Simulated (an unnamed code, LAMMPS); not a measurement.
**What do other settings change for liquid aqueous FeCl2 at 298 K (168 atoms)?**

Density of this cell: 1.10 g/cm³. The cell holds 168 atoms: 55 O, 110 H, 1 Fe and 2 Cl. Cell: a = 11.886 Å, b = 11.886 Å, c = 11.886 Å, α = 90.0°, β = 90.0°, γ = 90.0°. 55 H2O, 1 Fe2+, 2 Cl- placed at random, at 1.1 g/cm³; overlaps pushed apart, then 10 ps at 398 K with divalent ions of Li, Roberts, Chakravorty and Merz (J. Chem. Theory Comput. 9, 2733 (2013)); Joung-Cheatham ions (J. Phys. Chem. B 112, 9020 (2008)); SPC/E water (Berendsen, Grigera and Straatsma, J. Phys. Chem. 91, 6269 (1987)). Snapshot after 20 ps at 298 K and fixed volume.

Geometry: as built.

Reference run: Kohn-Sham DFT, PBE, PAW (set soft_2), plane waves (unnamed code), cutoff 420 eV, Γ point, gaussian smearing of 0.05 eV, spin polarised, started with a moment on one atom, ending at 4.0 μB in the cell.

```
r.m.s. force component                           : 0.5101 eV/Å
pressure                                         : -1.318 GPa
gap (highest filled to lowest empty level) : 0.1526 eV
SCF cycles                                       : 26
time                                             : 82 s on 4 threads of Arm Neoverse V2, shared host
```

Variants, in no order:
A. dispersion D3(BJ)+ATM
B. functional PBEsol
C. cutoff 500 eV

**Question.** Rank the variants by how far their forces lie from the reference's, least first.

A, C, B.

| variant | Δ force, r.m.s. (meV/Å) | share of r.m.s. force (%) |
| --- | --- | --- |
| A. dispersion D3(BJ)+ATM | 2.77 | 0.543 |
| C. cutoff 500 eV | 5.88 | 1.15 |
| B. functional PBEsol | 119 | 23.2 |

In the spin-polarised runs the search for a state of lower energy was switched off. The run was spin polarised, started with a moment on one atom, ending at 4.0 μB in the cell; that starting order needn't be the real material's, and it bears on forces, charges and levels. Without a Hubbard term or exact exchange, open shells on Fe are likely too delocalised.

[Logs are printed without paths, hosts, clocks, repeated set-up lines and the standing remarks that a program may print on its own settings, such as how far it seeks lower states.]

[Hosts, paths, dates, database ids (printed as entryN), source tags and the programs' standing remarks are cut or masked in the printed files.]
